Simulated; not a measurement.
# Sr2CaMoO6: spectral function in the small cell's zone, part 2 of 2

Wanted: the spectral function A(k,E) of Sr2CaMoO6 along the parent's path.

DFT, LDA, plane-wave PAW, default files, scalar-relativistic (the session's first sound run).

So far: Starting point; Effective bands.

### 2. Effective bands (continued)

Valence density in the ac plane of the conventional cell at fractional y = 0.000, with atoms of Mo and Ca and O within 0.2 Å of it. It is the smooth field of the valence electrons, not physical close to the nuclei.

Values in e/Å³, 12 rows by 16 columns, each cell a mean:
```
4.7 1.7 1.0 3.3 2.6 0.5 0.6 3.1 3.9 1.2 0.3 1.7 3.7 1.6 1.0 3.9
1.4 0.5 0.2 0.2 0.2 0.1 0.1 0.4 0.5 0.2 0.1 0.2 0.2 0.2 0.3 1.1
5.5 1.2 0.1 0.0 0.0 0.1 0.4 2.7 3.6 0.8 0.1 0.0 0.0 0.1 0.6 4.1
2.3 0.6 0.1 0.0 0.0 0.1 0.5 3.5 4.6 1.1 0.1 0.1 0.0 0.1 0.3 1.7
0.8 0.3 0.1 0.3 0.5 0.3 0.3 1.1 1.4 0.5 0.3 0.5 0.4 0.1 0.2 0.6
5.0 1.6 0.4 2.4 5.1 2.2 1.3 4.9 5.6 2.2 1.3 4.6 3.7 0.7 0.8 4.0
3.9 1.2 0.3 1.7 3.7 1.6 1.0 3.9 4.7 1.7 1.0 3.3 2.6 0.5 0.6 3.1
0.5 0.2 0.1 0.2 0.2 0.2 0.3 1.1 1.4 0.5 0.2 0.2 0.2 0.1 0.1 0.4
3.6 0.8 0.1 0.0 0.0 0.1 0.6 4.1 5.5 1.2 0.1 0.0 0.0 0.1 0.4 2.7
4.6 1.1 0.1 0.1 0.0 0.1 0.3 1.7 2.3 0.6 0.1 0.0 0.0 0.1 0.5 3.5
1.4 0.5 0.3 0.5 0.4 0.1 0.2 0.6 0.8 0.3 0.1 0.3 0.5 0.3 0.3 1.1
5.6 2.2 1.3 4.6 3.7 0.7 0.8 4.0 5.0 1.6 0.4 2.4 5.1 2.2 1.3 4.9
```
Columns run along a (8.4 Å), rows up along c (8.4 Å), edges of the conventional cell, whose origin can differ from the input's. Atoms in or near the plane, at fractional coordinates: Mo at (0.00, 0.00), Mo at (0.50, 0.50), Ca at (0.50, 0.00), Ca at (0.00, 0.50), O at (0.77, 0.00), O at (0.27, 0.50), O at (0.23, 0.00), O at (0.73, 0.50), O at (0.50, 0.27), O at (0.00, 0.77), O at (0.00, 0.23), O at (0.50, 0.73).

Recipe: projected DOS times atomic cross section and asymmetry factor (unpolarised light, 60° from the beam), occupied states only, Fermi edge at 300 K, a Lorentzian width of 0.2 eV growing by 0.03 eV per eV of binding energy, and a resolution of 0.2 eV. Curves are cut 10 eV under the photon energy, above any shell that the free atom's threshold puts out of reach, or at the lower edge of the window: 11.2 eV at 21.2 eV, 19.8 eV at 60 eV, 19.8 eV at 1486.7 eV, 19.8 eV at 5950 eV and 19.8 eV at 8047.8 eV. A star in tables and legends marks shells that hold the states left over by the projection (1.4 % of the filled ones), a stand-in for orbitals that the files don't project on. Matrix elements of the solid and inelastic losses aren't modelled, nor non-dipole terms, which matter above 3 keV.

Share of each shell in the spectrum's area (%), by photon energy:

| shell | 21.2 eV | 60 eV | 1486.7 eV | 5950 eV | 8047.8 eV |
| --- | --- | --- | --- | --- | --- |
| Mo 4d | 16.6 | 2.8 | 7.8 | 3.1 | 2.5 |
| Sr 4p | 0.0 | 4.2 | 48.0 | 65.4 | 67.1 |
| Ca 3p | 0.0 | 2.6 | 15.1 | 8.2 | 7.1 |
| O 2s | 0.0 | 12.8 | 24.0 | 20.6 | 20.4 |
| O 2p | 81.5 | 76.9 | 4.2 | 0.9 | 0.7 |

States with weight above 0.08 nearest the zero at Γ of the zone, within the window kept, -4.6 to 6.6 eV (levels that the program groups as degenerate share a row):

| E (eV) | weight, total |
| --- | --- |
| -4.19 | 0.52 |
| -4.04 | 0.45 |
| -3.69 | 0.19 |
| -2.12 | 2.67 |
| -1.02 | 2.80 |
| -0.41 | 2.52 |
| 0.00 | 0.20 |
| 2.10 | 1.71 |
| 4.31 | 0.99 |
| 4.79 | 1.99 |

States with weight above 0.08 nearest the zero at X of the zone, within the window kept, -4.6 to 6.6 eV (levels that the program groups as degenerate share a row):

| E (eV) | weight, total |
| --- | --- |
| -3.29 | 0.45 |
| -2.27 | 0.93 |
| -2.13 | 1.64 |
| -1.62 | 0.95 |
| -1.41 | 0.29 |
| -1.16 | 1.07 |
| -1.07 | 0.21 |
| -0.58 | 1.68 |
| 1.90 | 0.55 |
| 3.06 | 1.03 |

States with weight above 0.08 nearest the zero at M of the zone, within the window kept, -4.6 to 6.6 eV (levels that the program groups as degenerate share a row):

| E (eV) | weight, total |
| --- | --- |
| -3.72 | 1.10 |
| -3.29 | 0.55 |
| -2.13 | 0.36 |
| -1.41 | 1.71 |
| -1.16 | 0.93 |
| -1.07 | 0.79 |
| -0.58 | 0.32 |
| -0.07 | 0.93 |
| 1.90 | 0.45 |
| 3.06 | 0.97 |

States with weight above 0.08 nearest the zero at R of the zone, within the window kept, -4.6 to 6.6 eV (levels that the program groups as degenerate share a row):

| E (eV) | weight, total |
| --- | --- |
| -4.19 | 1.48 |
| -4.04 | 2.55 |
| -3.69 | 0.81 |
| -2.12 | 0.33 |
| -1.02 | 0.20 |
| -0.41 | 0.48 |
| 0.00 | 2.80 |
| 2.10 | 1.29 |
| 6.05 | 2.95 |

At this level the gap is 1.90 eV on the path.

### 3. With spin–orbit coupling

This step: DFT, LDA, plane-wave PAW, default files, with spin-orbit coupling.

Spin–orbit coupling splits and shifts levels of heavy atoms, so the bands are solved again with spinors.

input.yaml

```yaml
crystal:
  lattice:
    - [0.0, 4.176787, 4.176787]
    - [4.176787, 0.0, 4.176787]
    - [4.176787, 4.176787, 0.0]
  atoms:
    - { symbol: Mo, position: [0.0, 0.0, 0.0] }
    - { symbol: Sr, position: [0.75, 0.75, 0.75] }
    - { symbol: Sr, position: [0.25, 0.25, 0.25] }
    - { symbol: Ca, position: [0.5, 0.5, 0.5] }
    - { symbol: O, position: [0.232003, 0.767997, 0.767997] }
    - { symbol: O, position: [0.232003, 0.767997, 0.232003] }
    - { symbol: O, position: [0.767997, 0.232003, 0.232003] }
    - { symbol: O, position: [0.767997, 0.767997, 0.232003] }
    - { symbol: O, position: [0.232003, 0.232003, 0.767997] }
    - { symbol: O, position: [0.767997, 0.232003, 0.767997] }
kpoints:
  mp_grid: { grid: [6, 6, 6] }
scf:
  occupations: { method: fermi_dirac, width: 0.02 }
  n_extra_bands: 20
hamiltonian:
  xc: lda
  pseudopotentials: { kind: paw_fr }
output:
  forces: true
  stress: true
  eigenstates:
    kpoints:
      - [0.0, 0.0, 0.0]
      - [0.0625, 0.0, 0.0625]
      - [0.125, 0.0, 0.125]
      - [0.1875, 0.0, 0.1875]
      - [0.25, 0.0, 0.25]
      - [0.3125, 0.0, 0.3125]
      # [... 45 more points ...]
      - [-0.375, -0.375, 0.0]
      - [-0.4375, -0.4375, 0.0]
    e_range: [-12.0, 8.0]
    unfold: { supercell_matrix: [[0, 1, 1], [1, 0, 1], [1, 1, 0]] }
magnetization:
  noncollinear: true
  spin_orbit: true
```

The run is started by

```console
$ dft run input.yaml --threads 4 --pin off --max-ram 10240MiB --backend cpu --events-out ev --progress --plain --runs-dir out
```

The job ended after 60 s (4 threads of Intel Xeon Platinum 8488C (Sapphire Rapids), shared host; peak memory 1.6 GiB; 3.9 min of CPU time).

Numbers from this step:

* free energy: -16849.8934 eV
* Fermi energy: 8.602 eV
* gap on the k-mesh: 1.893 eV

A(k,E), total over k along the path and E. Zero: valence-band maximum.

Values in eV⁻¹, 12 rows by 16 columns, each cell a mean:
```
1.0 3.8 3.9 3.1 1.9 3.3 2.4 0.9 3.4 3.5 3.6 3.5 3.4 3.7 3.4 2.0
3.5 1.2 0.3 0.2 0.2 0.2 2.4 3.5 1.2 0.2 0.3 0.2 0.2 0.3 0.3 0.2
0.6 1.3 1.3 1.3 1.2 1.3 0.8 0.5 1.0 0.8 0.3 0.6 1.3 0.8 0.6 1.2
2.0 1.0 0.8 0.8 0.7 0.7 1.6 2.1 1.2 1.1 1.6 1.2 0.8 1.2 1.2 0.7
2.0 1.2 0.8 1.0 1.4 1.1 1.3 2.0 1.0 2.2 3.5 2.7 0.8 2.2 2.9 1.5
5.6 5.5 5.1 4.9 4.6 5.0 5.9 5.6 5.5 2.9 1.1 2.3 4.9 3.1 2.0 4.3
3.0 3.4 3.5 2.6 1.6 2.5 3.1 3.0 3.2 2.2 0.9 1.7 2.9 2.2 1.4 1.6
1.5 1.9 2.3 3.1 3.8 3.0 1.7 1.5 2.2 4.2 5.5 4.7 3.0 3.9 4.9 4.0
0.1 0.1 0.2 0.2 0.3 0.2 0.1 0.1 0.1 0.2 0.2 0.2 0.2 0.2 0.2 0.3
0.0 0.0 0.0 0.1 0.1 0.1 0.0 0.0 0.0 0.1 0.1 0.1 0.1 0.1 0.1 0.1
0.0 0.0 0.0 0.0 0.0 0.0 0.0 0.0 0.0 0.0 0.0 0.0 0.0 0.0 0.0 0.0
0.0 0.0 0.0 0.0 0.0 0.0 0.0 0.0 0.0 0.0 0.0 0.0 0.0 0.0 0.0 0.0
```
Columns: k along the path (Å⁻¹) from 0 to 5.69 (not evenly spaced); rows upwards: E (eV) from -10.8 to 6.87.

Peaks of A(k,E) at the labelled points: for each region the eleven nearest the zero at most, each over 6 % of that point's highest, and the highest may be left out; weight and spread sum the levels within three half widths or 0.3 eV, so near peaks share levels. Peaks of the spectral function:

| point | weight on | E (eV) | A (1/eV) | weight near the peak | rms spread of levels (eV) |
| --- | --- | --- | --- | --- | --- |
| Γ | total | -4.13 | 3.511 | 2.315 | 0.172 |
| Γ | total | -2.11 | 10.11 | 5.34 | 0.065 |
| Γ | total | -1.03 | 12.7 | 5.602 | 0.008 |
| Γ | total | -0.41 | 10.91 | 5.446 | 0.114 |
| Γ | total | 2.09 | 6.783 | 3.416 | 0.046 |
| Γ | total | 4.31 | 5.009 | 1.972 | 0 |
| Γ | total | 4.79 | 8.843 | 3.983 | 0 |
| X | total | -4.55 | 3.118 | 1.809 | 0.165 |
| X | total | -4.19 | 2.012 | 1.809 | 0.165 |
| X | total | -3.71 | 4.32 | 2.71 | 0.204 |
| X | total | -3.29 | 2.707 | 2.71 | 0.204 |
| X | total | -2.17 | 9.737 | 5.138 | 0.07 |
| X | total | -1.61 | 5.897 | 4.629 | 0.212 |
| X | total | -1.17 | 6.695 | 3.163 | 0.104 |
| X | total | -0.59 | 7.445 | 3.344 | 0.031 |
| X | total | 1.89 | 2.505 | 1.104 | 0 |
| X | total | 3.05 | 4.094 | 2.063 | 0.047 |
| X | total | 6.13 | 7.297 | 4.394 | 0.098 |
| M | total | -4.53 | 6.416 | 4.191 | 0.168 |
| M | total | -4.21 | 4.599 | 4.191 | 0.168 |
| M | total | -3.73 | 5.395 | 3.29 | 0.203 |
| M | total | -3.31 | 3.135 | 3.29 | 0.203 |
| M | total | -2.13 | 2.279 | 0.862 | 0.057 |
| M | total | -1.39 | 9.287 | 6.947 | 0.149 |
| M | total | -1.17 | 8.724 | 6.837 | 0.144 |
| M | total | -0.61 | 2.485 | 0.656 | 0.031 |
| M | total | -0.07 | 4.362 | 1.867 | 0 |
| M | total | 1.89 | 2.052 | 0.896 | 0 |
| M | total | 3.05 | 3.826 | 1.937 | 0.047 |
| R | total | -4.07 | 14.7 | 9.685 | 0.166 |
| R | total | -2.11 | 1.43 | 0.66 | 0.066 |
| R | total | -1.01 | 1.314 | 0.398 | 0.008 |
| R | total | -0.01 | 12.16 | 6.236 | 0.116 |
| R | total | 2.09 | 5.143 | 2.584 | 0.046 |
| R | total | 6.05 | 12.48 | 5.895 | 0.009 |

Edge weights, by row:

| state (among the solved points) | E (eV) | k1 | k2 | k3 | weight |
| --- | --- | --- | --- | --- | --- |
| valence top | 0 | 0.5 | 0.5 | 0.5 | 0.932 |
| valence top | 0 | 0 | 0 | 0 | 0.068 |
| conduction bottom | 1.893 | 0 | 0 | 0.5 | 0.552 |
| conduction bottom | 1.893 | 0.5 | 0.5 | 0 | 0.448 |

Levels are drawn here with a half width of 0.15 eV, so heights of A(k,E) don't compare between steps with other widths.

Side by side:

| quantity | this run | base run | difference |
| --- | --- | --- | --- |
| gap on the k-mesh (eV) | 1.8929 | 1.8999 | -0.00701 |

At this level the gap is 1.89 eV on the k-mesh of the self-consistent run, which can miss the band edges. The largest force, 0.76 eV/Å, shows that the atoms would still move at this level, mesh and basis. At -11.1 GPa the cell is away from the equilibrium volume of this level: left free, it would shrink.

### 4. Other settings: basis.ecutwfc = "700 eV"

This step: DFT, LDA, plane-wave PAW, default files, scalar-relativistic; changed: basis.ecutwfc = "700 eV".

Some settings are changed to see whether the read-outs move.

input.yaml, the sections that differ from step 3:

```yaml
scf:
  occupations: { method: fermi_dirac, width: 0.02 }
  n_extra_bands: 10
hamiltonian:
  xc: lda
  pseudopotentials: { kind: paw }
output:
  forces: true
  stress: true
  eigenstates:
    kpoints:
      - [0.0, 0.0, 0.0]
      - [0.25, 0.0, 0.25]
      - [0.5, 0.0, 0.5]
      - [0.5, 0.25, -0.25]
      - [0.5, 0.5, 0.0]
      - [0.375, 0.375, -0.25]
      # [... 7 more points ...]
      - [-0.375, 0.25, -0.375]
      - [-0.25, -0.25, 0.0]
    e_range: [-12.0, 8.0]
    unfold: { supercell_matrix: [[0, 1, 1], [1, 0, 1], [1, 1, 0]] }
basis:
  ecutwfc: "700 eV"
# crystal, kpoints: as in step 3
# magnetization: removed
```

The job ended after 5.5 s (4 threads; peak memory 0.87 GiB).

This step gave:

```yaml
free_energy: -16847.5961 eV
pressure: -11.13 GPa
gap_on_the_k_mesh: 1.900 eV
```

A(k,E), total over k along the path and E. Zero: valence-band maximum.

Values in eV⁻¹, 12 rows by 16 columns, each cell a mean:
```
0.64 1.68 0.84 0.55 0.81 1.61 0.75 1.48 1.39 1.51 1.58 0.75 0.92 1.49 1.20 0.62
1.38 0.18 0.10 0.09 0.09 0.36 1.30 0.60 0.08 0.08 0.09 0.07 0.10 0.11 0.08 0.09
0.64 0.78 0.83 0.71 0.88 0.96 0.73 0.90 0.89 0.62 0.58 0.82 0.85 0.60 0.55 0.65
0.64 0.38 0.23 0.29 0.17 0.22 0.56 0.35 0.16 0.36 0.40 0.17 0.23 0.46 0.42 0.33
1.80 1.19 0.96 0.94 0.94 1.13 1.71 1.35 1.35 1.90 1.95 1.49 0.82 1.45 1.87 1.12
2.83 2.83 2.54 2.34 2.49 2.84 2.86 2.96 1.81 0.63 0.55 1.40 2.70 1.74 0.74 2.04
0.88 1.23 1.26 0.92 1.03 1.18 0.93 1.08 1.24 0.78 0.73 1.05 1.28 1.04 0.74 0.85
0.72 0.88 1.27 1.71 1.53 0.97 0.72 0.78 1.57 2.43 2.50 1.95 1.23 1.67 2.40 1.86
0.05 0.06 0.07 0.10 0.08 0.05 0.05 0.05 0.07 0.09 0.09 0.08 0.07 0.08 0.10 0.11
0.02 0.02 0.02 0.03 0.02 0.02 0.02 0.02 0.02 0.03 0.03 0.03 0.02 0.03 0.03 0.03
0.01 0.01 0.01 0.01 0.01 0.01 0.01 0.01 0.01 0.01 0.01 0.01 0.01 0.01 0.01 0.01
0.01 0.01 0.01 0.01 0.01 0.01 0.01 0.01 0.01 0.01 0.01 0.01 0.01 0.01 0.01 0.01
```
Columns: k along the path (Å⁻¹) from 0 to 5.69 (not evenly spaced); rows upwards: E (eV) from -10.7 to 6.34.

Peaks of A(k,E) at the labelled points: for each region the eleven nearest the zero at most, each over 6 % of that point's highest, and the highest may be left out; weight and spread sum the levels within three half widths or 0.3 eV, so near peaks share levels. Peaks of the spectral function:

| point | weight on | E (eV) | A (1/eV) | weight near the peak | rms spread of levels (eV) |
| --- | --- | --- | --- | --- | --- |
| Γ | total | -4.12 | 1.782 | 1.158 | 0.171 |
| Γ | total | -2.12 | 5.839 | 2.67 | 0 |
| Γ | total | -1.02 | 6.363 | 2.801 | 0 |
| Γ | total | -0.4 | 5.792 | 2.723 | 0.108 |
| Γ | total | 2.1 | 3.682 | 1.708 | 0 |
| Γ | total | 4.32 | 2.505 | 0.986 | 0 |
| Γ | total | 4.8 | 4.419 | 1.992 | 0 |
| X | total | -4.54 | 1.558 | 0.904 | 0.164 |
| X | total | -4.18 | 1.008 | 0.904 | 0.164 |
| X | total | -3.72 | 2.192 | 1.356 | 0.203 |
| X | total | -3.3 | 1.352 | 1.356 | 0.203 |
| X | total | -2.16 | 4.988 | 2.569 | 0.064 |
| X | total | -1.6 | 2.948 | 2.315 | 0.212 |
| X | total | -1.16 | 3.343 | 1.577 | 0.104 |
| X | total | -0.58 | 3.879 | 1.676 | 0 |
| X | total | 1.9 | 1.253 | 0.552 | 0 |
| X | total | 3.06 | 2.241 | 1.032 | 0 |
| X | total | 6.14 | 3.639 | 2.198 | 0.099 |
| M | total | -4.52 | 3.212 | 2.096 | 0.167 |
| M | total | -4.2 | 2.302 | 2.096 | 0.167 |
| M | total | -3.72 | 2.734 | 1.644 | 0.203 |
| M | total | -3.3 | 1.566 | 1.644 | 0.203 |
| M | total | -2.12 | 1.165 | 0.431 | 0.048 |
| M | total | -1.38 | 4.643 | 3.478 | 0.15 |
| M | total | -1.14 | 4.359 | 3.423 | 0.145 |
| M | total | -0.6 | 1.264 | 0.324 | 0 |
| M | total | -0.06 | 2.181 | 0.933 | 0 |
| M | total | 1.9 | 1.025 | 0.448 | 0 |
| M | total | 3.06 | 2.096 | 0.968 | 0 |
| R | total | -4.06 | 7.439 | 4.842 | 0.164 |
| R | total | -2.12 | 0.816 | 0.33 | 0 |
| R | total | -1 | 0.657 | 0.199 | 0 |
| R | total | 0 | 6.097 | 3.277 | 0.145 |
| R | total | 2.1 | 2.786 | 1.292 | 0 |
| R | total | 6.06 | 6.264 | 2.947 | 0 |

Edge weights, by row:

| state (among the solved points) | E (eV) | k1 | k2 | k3 | weight |
| --- | --- | --- | --- | --- | --- |
| valence top | 0 | 0.5 | 0.5 | 0.5 | 0.932 |
| valence top | 0 | 0 | 0 | 0 | 0.068 |
| conduction bottom | 1.9 | 0 | 0.5 | 0 | 0.552 |
| conduction bottom | 1.9 | 0.5 | 0 | 0.5 | 0.448 |

Levels are drawn here with a half width of 0.15 eV, so heights of A(k,E) don't compare between steps with other widths.

The two runs compared:

| quantity | this run | base run | difference |
| --- | --- | --- | --- |
| gap on the k-mesh (eV) | 1.9004 | 1.8999 | 5.6e-4 |

The gap on the k-mesh moves by 0.00 eV at most against the base run, so this change doesn't matter for them.

### 5. Results

- least gap of the main run, on its meshes and path: 1.90 eV
- valence top among the solved points: 0.00 eV, weight 0.93 at (0.50, 0.50, 0.50) of the small cell's zone
- conduction bottom among the solved points: 1.90 eV, weight 0.55 at (0.00, 0.00, 0.50) of the small cell's zone
- weight of the stored levels near the edges (6 eV each way at most) held by levels of under half a state: 17 %, in 9.0 levels a point
- strongest listed peak within 13 eV of the zero, at 1486.7 eV: 4.0 eV binding, mostly Mo 4d
- strongest listed peak within 13 eV of the zero, at 21.2 eV: 4.0 eV binding, mostly O 2p
- Mo 4d centre of the filled part: -5.88 eV (4.1 states an atom)

What this shows: In Sr2CaMoO6, 60 % of the unfolded weight of the stored levels near the edges (6 eV each way at most) lies in levels of weight 0.8 or more, which follow one band of the small cell, and 17 % in levels under 0.5; close or degenerate levels can share a band's weight without a visible splitting, and the cell has a gap of 1.90 eV. At 21.2 eV the valence spectrum has its highest listed peaks within 10.8 eV at 0.8 eV (O 2p), 1.5 eV (O 2p), 2.1 eV (O 2p), 3.0 eV (O 2p) and 4.0 eV (O 2p). At 1486.7 eV the valence spectrum has its highest listed peak within 13 eV at 4.0 eV (Mo 4d), and the deeper Sr 4p line at 15.5 eV is higher still (without the spin–orbit splitting that a measurement shows). The shell named is the one with most of the intensity, cross sections included, not always the one with most states there. With spin-orbit coupling on, the gap stays within 0.02 eV. The structure comes from a computed Materials Project entry, not from a measurement. Semilocal Kohn–Sham gaps are too small. The cell isn't relaxed at this level (forces up to 0.76 eV/Å). The small cell is a construct: the lattice that results if the sites told apart by the superstructure are taken as alike. No such crystal need exist. Point labels of the unfolded spectra are those of the small cell's ideal zone; band tables of other cells use their own zones, and a strained cell shifts the points a little. In an ordered cell, fractional weights come from the new period, which folds the small cell's bands onto each other and mixes them.

[Logs are printed without paths, hosts, clocks, repeated set-up lines and the standing remarks that a program may print on its own settings, such as how far it seeks lower states.]

[Hosts, paths, dates, database ids (printed as entryN), source tags and the programs' standing remarks are cut or masked in the printed files.]

[Maps of the electrostatic potential energy from the program leave out the sawtooth potential of an applied field or a dipole correction, so their vacuum need not be flat; work functions include it.]
